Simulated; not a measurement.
# Bands by layer and vacuum level of monolayer CdCl2, part 2 of 3

How far below the vacuum do the levels of monolayer CdCl2 lie, and where along the normal do they sit?

DFT, PBEsol, plane-wave PAW, default files, scalar-relativistic (the session's first sound run).

So far, gap on the k-mesh (eV): step 2 (relaxing the atoms) 3.71.

### Step 3. Bands by layer

The main run: bands along the zone's path, the projected DOS and the planar potential.

Input file input.yaml:

```yaml
crystal:
  lattice:
    - [3.8938675337, 0.0003735717, 0.0]
    - [0.0065840323, 3.8940895372, 0.0]
    - [0.0, 0.0, 17.820760458]
  atoms:
    - { symbol: Cl, position: [0.3378973859, 0.1680160035, 0.584376653] }
    - { symbol: Cd, position: [0.8380637158, 0.1675999695, 0.4999455411] }
    - { symbol: Cl, position: [0.8372427743, 0.667687156, 0.4155500439] }
kpoints:
  mp_grid: { grid: [8, 8, 1] }
scf:
  occupations: { method: fermi_dirac, width: 0.02 }
  n_extra_bands: 8
hamiltonian:
  xc: pbesol
  pseudopotentials: { kind: paw }
output:
  forces: true
  write_potential: true
  volumetric_format: []
  efg: { contact_densities: true }
  dos:
    projected: true
    de: 0.05
    e_range: [-30, 12]
    method: { smearing: { sigma: 0.12, scheme: gaussian } }
  eigenstates:
    kpoints:
      - [0.5, 0.5, 0.0]
      - [0.475, 0.475, 0.0]
      - [0.45, 0.45, 0.0]
      - [0.425, 0.425, 0.0]
      - [0.4, 0.4, 0.0]
      - [0.375, 0.375, 0.0]
      # [... 40 more points ...]
      - [0.5, 0.42857143, 0.0]
      - [0.5, 0.46428571, 0.0]
    e_range: [-8.0, 6.0]
    unfold:
      supercell_matrix: [[1, 0, 0], [0, 1, 0], [0, 0, 1]]
      layers:
        axis: 3
        edges: [0.1964, 0.440611, 0.460365, 0.539635, 0.559389, 0.8036]
```

The run is started by

```sh
$ dft run input.yaml --threads 2 --pin off --max-ram 4096MiB --backend cpu --events-out ev --progress --plain --runs-dir out
```

Numbers of over 12 decimals in the logs are rounded to 6 here.

Log:

```text
[...]
Cd: output.efg is read without spin–orbit coupling, which moves field gradients at and beside such atoms by some per cent and up to a factor of two; PAW files take it under magnetization.noncollinear and magnetization.spin_orbit
[...]
Crystal: 3 atoms, lattice volume = 270.217 Å³
Basis set: ecut = 420 eV, 5347 PW (Γ), exchange–correlation on 54×54×240 points (8 copies of the dense FFT grid, shifted against one another)
Bands: 25, of which v1, the nominal top of the filled ones, is band 17 counted from 1 (16 counted from 0)
Symmetry: 1 space group operations
[...]
k-points: 34 of 64 (time reversal used)
[...]
SCF iter   1: F=—  HF=-10308.668829 eV  |F-HF|=—  |Δ(HF+E_count)|=         —  Δρ=2.21e-3  dr2=1.56e-2  ethr=1.77e-3  ⟨swp⟩=9.4  Hψ=5097  notcnv=0
[...]
SCF iter   6: F=-10308.665713 eV  HF=-10308.665713 eV  |F-HF|=6.08e-8  |Δ(HF+E_count)|=   1.32e-6  Δρ=4.38e-6  dr2=5.35e-8  ethr=2.94e-10  ⟨swp⟩=15.6  Hψ=6866  notcnv=0
SCF 1 converged in 6 iterations: F = -10308.665713 eV  dr2 = 5.35e-8
[...]
NSCF: frozen V_eff on 48 k-points
[...]
SCF converged after 6 iterations
Free energy (F): -10308.665713 eV
[...]
Internal energy: -10308.665713 eV  (E = F + TS)
E sigma→0 (E₀):  -10308.665713 eV
Fermi energy:    -2.769141 eV
[...]
--- Forces (eV/Å), atoms counted from 1 ---
  atom   1  Cl     0.00151953    -0.00016847     0.02662850
  atom   2  Cd    -0.00186068     0.00098284     0.00281970
  atom   3  Cl     0.00034053    -0.00081344    -0.02945107
  max |Σ_I F_I| component: 2.87e-6 eV/Å
--- PAW observables at the nuclei: V_zz in 10²¹ V/m², potentials from the cell's mean, atoms counted from 1 ---
  atom   1  Cl V_zz =   -12.760222   η = 0.5799   by run symmetry: allowed
            electrostatic potential = -1765.974268 V   contact ρ = 24018.519552 e/Å³
  atom   2  Cd V_zz =    -0.712603   η = 0.0928   by run symmetry: allowed
            electrostatic potential = -7693.040434 V   contact ρ = 1034353.936232 e/Å³
  atom   3  Cl V_zz =   -12.757837   η = 0.5817   by run symmetry: allowed
            electrostatic potential = -1765.973301 V   contact ρ = 24018.516972 e/Å³
--- Band table (eV; the first three rows and the last of 34) ---
  k-point 0: bands = [... 13 lower, -5.6022, -5.0861, -4.6422, -4.6415, -0.9354, 1.3524, 2.9987, 3.1452, ... 4 higher]
  k-point 1: bands = [... 13 lower, -5.5532, -5.1078, -4.8098, -4.6465, -0.6863, 1.6938, 3.0952, 3.2256, ... 4 higher]
  k-point 2: bands = [... 13 lower, -5.4245, -5.2744, -5.0374, -4.6630, -0.1995, 2.4614, 2.9691, 3.5658, ... 4 higher]
  k-point 33: bands = [... 13 lower, -5.8679, -5.8632, -5.6415, -5.5185, 1.3998, 2.0666, 2.0702, 4.8409, ... 4 higher]
```

Wall time 26 s (2 threads of Arm Neoverse V1, shared host); peak memory 0.58 GiB; 50 s of CPU time.

The column dr2 measures how far the density is from self-consistency, as an energy; F and HF (Harris–Foulkes) agree once it is small.

This step gave:

```
free energy                                    : -10308.6657 eV
Fermi energy                                   : -2.769 eV
zero of energy                                 : valence-band maximum
share of occupied states in no projected shell : 0.0078 of the occupied states in the window
```

A(k,E), total over k along the path and E. Zero: valence-band maximum.

Values in eV⁻¹, 12 rows by 16 columns, each cell a mean:
```
2.34 1.33 0.21 0.06 0.21 0.87 0.83 0.87 0.61 0.08 0.07 0.07 0.08 0.22 1.31 2.34
0.14 0.29 0.78 0.82 0.19 0.06 0.13 0.09 0.06 0.23 0.70 0.78 0.88 0.79 0.30 0.14
0.02 0.02 0.03 0.09 0.72 0.83 0.58 0.76 0.85 0.67 0.22 0.12 0.05 0.03 0.02 0.02
0.02 0.02 0.02 0.02 0.03 0.09 0.34 0.17 0.05 0.03 0.02 0.02 0.02 0.02 0.02 0.02
0.02 0.02 0.02 0.02 0.03 0.03 0.04 0.04 0.03 0.03 0.02 0.02 0.02 0.02 0.02 0.02
0.03 0.04 0.04 0.05 0.06 0.08 0.10 0.09 0.08 0.07 0.06 0.06 0.05 0.04 0.04 0.03
0.16 0.25 0.76 1.53 2.09 2.43 2.49 2.45 2.22 1.82 1.66 1.50 1.18 0.78 0.25 0.16
3.36 3.35 2.84 2.43 2.30 2.01 1.90 1.98 2.07 1.96 2.02 2.17 2.52 2.90 3.33 3.38
0.97 0.99 0.95 0.71 0.66 0.84 0.89 0.86 0.74 0.84 0.90 0.88 0.90 0.89 1.02 0.97
0.91 0.89 0.89 0.80 0.43 0.16 0.12 0.14 0.42 0.83 0.89 0.85 0.89 0.87 0.87 0.91
0.08 0.07 0.05 0.04 0.03 0.03 0.03 0.03 0.03 0.05 0.07 0.09 0.08 0.07 0.07 0.08
0.35 0.34 0.27 0.19 0.10 0.13 0.14 0.13 0.11 0.20 0.29 0.30 0.31 0.34 0.35 0.35
```
Columns: k along the path (Å⁻¹) from 0 to 2.75; rows upwards: E (eV) from -5.83 to 6.83.

A(k,E), top over k along the path and E. Zero: valence-band maximum.

Ten even steps from '_' (0.00 eV⁻¹) to '@' (1.56 eV⁻¹), each cell a mean:
```
====::____________::..______..--..____________________::====
::::::..____________..------::______________________..::::::
________..::..________________________________..::..________
____________..::____________________..........______________
________________..::..________....__________________________
____________________..::::::..______________________________
____________________________________________________________
____________________________________________________________
____________________________________________________________
____________________________________________________________
____________________________________________________________
________________..::==++++++================::..____________
____..::==**##%%@@%%##++++++******++++++++++##%%%%##--..____
@@@@@@%%**++======++********++--::::::::----------==##@@@@@@
----==--==++++++==::..______..====::..________..::========--
--------::..______________________....::::::::....____::----
__________..::::::::::::::::::----::________________________
::::::::::..______________________..--============------::::
____________________________________________________________
____________________________________________________________
____________________________________________________________
____________________________________________________________
```
Columns: k along the path (Å⁻¹) from 0 to 2.75; rows upwards: E (eV) from -5.83 to 6.83.

A(k,E), middle over k along the path and E. Zero: valence-band maximum.

Ten even steps from '0' (0.00 eV⁻¹) to '9' (0.99 eV⁻¹), each cell a mean:
```
995100000110000100000000001599
555410000012221000000000014555
000135200000000000000014541000
000000241000000002444441000000
000000002310001342000000000000
000000000024343000000000000000
000000000000000000000000000000
000000000000000000000000000000
000000000000000000000000000000
000000000000000000000000000000
000000000000000000000000000000
000000000012221111000000000000
000123345544444444444333211000
666643333344444233344456556666
444444443100001232100001355444
111110000001110001222222100111
000012344444444432000000000000
444432000000000001333333334444
000000000000000000000000000000
000000000000000000000000000000
000000000000000000000000000000
444433211112221112343444444444
```
Columns: k along the path (Å⁻¹) from 0 to 2.75; rows upwards: E (eV) from -5.83 to 6.83.

Peaks of A(k,E) at the labelled points: for each region the eleven nearest the zero at most, each over 6 % of that point's highest, and the highest may be left out; weight and spread sum the levels within three half widths or 0.3 eV, so near peaks share levels. Peaks of the spectral function, the first 40 of 55 rows:

```
point  weight on  E (eV)  A (1/eV)  weight near the peak  rms spread of levels (eV)
    M      total   -3.35     3.961                     1                          0
    M      total   -1.95       4.1                     1                          0
    M      total   -1.23     8.628                     3                      0.106
    M      total   -0.99     6.106                     4                      0.149
    M      total   -0.89     5.704                     2                      0.062
    M      total    6.03     4.042                     1                          0
    M      total    6.71     8.004                     2                      0.002
    M        top   -3.35      1.08                 0.272                          0
    M        top   -1.95     1.571                 0.386                          0
    M        top   -1.23     2.443                 0.921                       0.11
    M        top   -0.99     2.263                 1.345                       0.15
    M        top   -0.89     2.284                 0.796                      0.061
    M        top    6.03     0.965                 0.238                          0
    M        top    6.71     2.005                 0.501                      0.002
    M     middle   -3.35     1.205                 0.305                          0
    M     middle   -1.95     0.436                 0.101                          0
    M     middle   -1.23     2.221                 0.669                      0.088
    M     middle   -1.01     0.816                 0.711                      0.112
    M     middle    6.03     1.619                 0.403                          0
    M     middle    6.71     2.638                 0.658                      0.002
    Γ      total   -2.51     3.996                     1                          0
    Γ      total   -0.97     8.081                     2                      0.002
    Γ      total   -0.45     4.417                     1                          0
    Γ      total   -0.01     8.085                     2                          0
    Γ      total    3.71     3.971                     1                          0
    Γ      total    5.99     4.003                     1                          0
    Γ        top   -2.51     1.055                 0.263                          0
    Γ        top   -0.97     2.958                 0.734                      0.002
    Γ        top   -0.45     1.357                 0.299                          0
    Γ        top   -0.01     3.222                 0.801                          0
    Γ        top    3.71     0.985                 0.248                          0
    Γ        top    5.99      1.36                  0.34                          0
    Γ     middle   -2.51     1.225                 0.308                          0
    Γ     middle   -0.97     1.086                 0.267                      0.002
    Γ     middle   -0.45     0.895                 0.212                          0
    Γ     middle   -0.01     0.805                 0.195                          0
    Γ     middle    3.71     1.138                 0.287                          0
    Γ     middle    5.99     0.585                 0.146                          0
    X      total   -3.43     3.994                     1                          0
    X      total   -1.95     4.041                     1                          0
```

The DOS has structure finer than the step of the table below, so its rows give means over 1 eV, whole bins alone (the curve runs from -15.2 to 9.55 eV). Peaks (eV: height): total -13.1: 12.7, -6.2: 17.8, -0.7: 8.93, 9.2: 5.60; Cl 3p -3.3: 2.48, -1.9: 3.87, -0.7: 8.40, -0.2: 4.87; Cd 4d -6.2: 17.1; Cl 3s -13.1: 12.0; Cd 5s -3.3: 0.906, 4.7: 0.892, 5.1: 1.15, 5.5: 0.903.

* holds the states left over by the projection beside any projected weight of its own. The DOS by E, zero at the valence-band maximum; means over each step; values in states/eV/cell:

```
E (eV)   total   Cl 3p    Cd 4d    Cl 3s    Cd 5s   Cd 5p*
   -14  0.0154  6.8e-5   6.9e-5   0.0133  0.00204        0
   -13    3.98  0.0168    0.102     3.71    0.147  0.00147
   -12       0       0        0        0        0        0
   -11       0       0        0        0        0        0
   -10       0       0        0        0        0        0
    -9       0       0        0        0        0        0
    -8       0       0        0        0        0        0
    -7    1.36   0.110     1.25  0.00254  0.00280  0.00281
    -6    8.64   0.350     8.16   0.0971   0.0178   0.0111
    -5       0       0        0        0        0        0
    -4  0.0524  0.0369   8.6e-4  0.00105   0.0130   6.9e-4
    -3    1.87    1.29   0.0504   0.0661    0.444   0.0221
    -2    1.88    1.72   0.0570   0.0103   0.0226   0.0635
    -1    5.67    5.29    0.271  0.00462  0.00717    0.101
     0    2.53    2.42   0.0967   9.8e-4  0.00233   0.0104
     1       0       0        0        0        0        0
     2       0       0        0        0        0        0
     3  9.3e-4  2.3e-4        0   8.6e-5   6.0e-4   2.2e-5
     4   0.377  0.0981   1.4e-4   0.0289    0.239   0.0104
     5    1.08   0.294   1.7e-4   0.0479    0.682   0.0516
     6   0.704   0.158   5.9e-4  0.00878    0.342    0.194
     7    2.04  0.0507  0.00256  0.00137  0.00422     1.98
     8    2.64  0.0433  0.00131   4.9e-4  0.00754     2.59
     9    3.74  0.0205   8.2e-4   5.9e-4  0.00552     3.71
```

Sums over each group's atoms; a table of it gives point samples, which can step over narrow peaks. DOS of the group against E, zero at the valence-band maximum; values in states/eV:

```
E (eV)  layer 2: Cd 4d  layer 3: Cl 3p  layer 1: Cl 3p  layer 2: Cd 5s  layer 1: Cl 3s  layer 3: Cl 3s
    -8               0               0               0               0               0               0
    -6            11.2           0.142           0.142          0.0149          0.0931          0.0932
    -4               0               0               0               0               0               0
    -2          0.0490           0.886           0.885         0.00622         0.00300         0.00300
     0          0.0943            1.28            1.28         0.00210          3.8e-4          3.8e-4
     2               0               0               0               0               0               0
     4          2.1e-4          0.0592          0.0593           0.290          0.0185          0.0185
     6          7.8e-4          0.0873          0.0873           0.375         0.00242         0.00242
     8          9.7e-4          0.0132          0.0132          0.0102          2.0e-4          2.0e-4
```

This run's widths, added to any smearing of the DOS itself: Gaussian 0.45 eV, Lorentzian 0.05 eV plus 0.03 an eV of depth. Intensity against binding energy, zero at the valence-band maximum; values in % of the maximum within 13 eV:

```
binding energy (eV)  60 eV  1486.7 eV  9251.7 eV
               -1.0  0.129      0.161      0.187
               -0.5  0.310      0.422      0.426
                0.0   3.32       4.84       4.36
                0.5   8.42       12.1       10.9
                1.0   7.52       10.7      10.00
                1.5   4.10       6.00       5.88
                2.0   2.36       3.53       3.81
                2.5   1.25       2.09       5.26
                3.0   2.11       3.67       10.6
                3.5   1.57       2.51       6.83
                4.0  0.881      0.986       1.42
                4.5   1.36       1.40       1.56
                5.0   2.87       2.90       3.03
                5.5   13.0       13.0       13.2
                6.0   81.5       81.5       81.9
                6.5   72.8       72.8       72.4
                7.0   12.3       12.3       12.3
                7.5   2.79       2.82       2.96
                8.0   1.31       1.35       1.52
                8.5  0.775      0.827       1.04
                9.0  0.522      0.586      0.859
                9.5  0.383      0.466      0.819
               10.0  0.303      0.414      0.889
               10.5  0.259      0.416       1.09
               11.0  0.246      0.486       1.52
               11.5  0.275      0.694       2.50
               12.0  0.420       1.34       5.31
               12.5   1.26       4.71       19.6
               13.0   4.39       17.3       73.2
               13.5   2.48       9.93       42.4
               14.0  0.579       2.18       9.14
               14.5  0.247      0.836       3.39
               15.0  0.150      0.458       1.79
```

Maxima picked by a test of local sharpness, so broad peaks and shoulders can be missing; peaks within 0.45 eV of a curve's cut are left out. Valence peaks, by row:

```
photon energy (eV)  binding energy (eV)  height (% of the maximum within 13 eV)  main shell  its share (%)
                60                13.13                                   4.697       Cl 3s          76.38
                60                6.228                                     100       Cd 4d          99.47
                60               0.7276                                    9.63       Cl 3p           62.2
              1487                13.13                                   18.65       Cl 3s          93.08
              1487                6.228                                     100       Cd 4d          98.73
              1487               0.7276                                   13.74       Cl 3p          73.14
              9252                13.13                                   79.07       Cl 3s          95.88
              9252                6.228                                     100       Cd 4d          96.64
              9252                3.178                                    11.6       Cd 5s          65.69
              9252               0.7276                                   12.55       Cl 3p          67.71
```

From the valence-band maximum. Table of planar mean, electrostatic potential by z:

```
z (Å)  planar mean, electrostatic potential (eV)
  0.0                                       7.88
  0.5                                       7.88
  1.0                                       7.88
  1.5                                       7.88
  2.0                                       7.88
  2.5                                       7.88
  3.0                                       7.88
  3.5                                       7.88
  4.0                                       7.88
  4.5                                       7.87
  5.0                                       7.87
  5.5                                       7.83
  6.0                                       7.62
  6.5                                       6.43
  7.0                                       1.68
  7.5                                     -0.949
  8.0                                      0.508
  8.5                                     -0.310
  9.0                                      -1.26
  9.5                                      0.395
 10.0                                     -0.124
 10.5                                     -0.612
 11.0                                       3.66
 11.5                                       7.10
 12.0                                       7.74
 12.5                                       7.85
 13.0                                       7.87
 13.5                                       7.88
 14.0                                       7.88
 14.5                                       7.88
 15.0                                       7.88
 15.5                                       7.88
 16.0                                       7.88
 16.5                                       7.88
 17.0                                       7.88
 17.5                                       7.88
```

[end of part 2 of 3]

[Logs are printed without paths, hosts, clocks, repeated set-up lines and the standing remarks that a program may print on its own settings, such as how far it seeks lower states.]

[Hosts, paths, dates, database ids (printed as entryN), source tags and the programs' standing remarks are cut or masked in the printed files.]

[Maps of the electrostatic potential energy from the program leave out the sawtooth potential of an applied field or a dipole correction, so their vacuum need not be flat; work functions include it.]
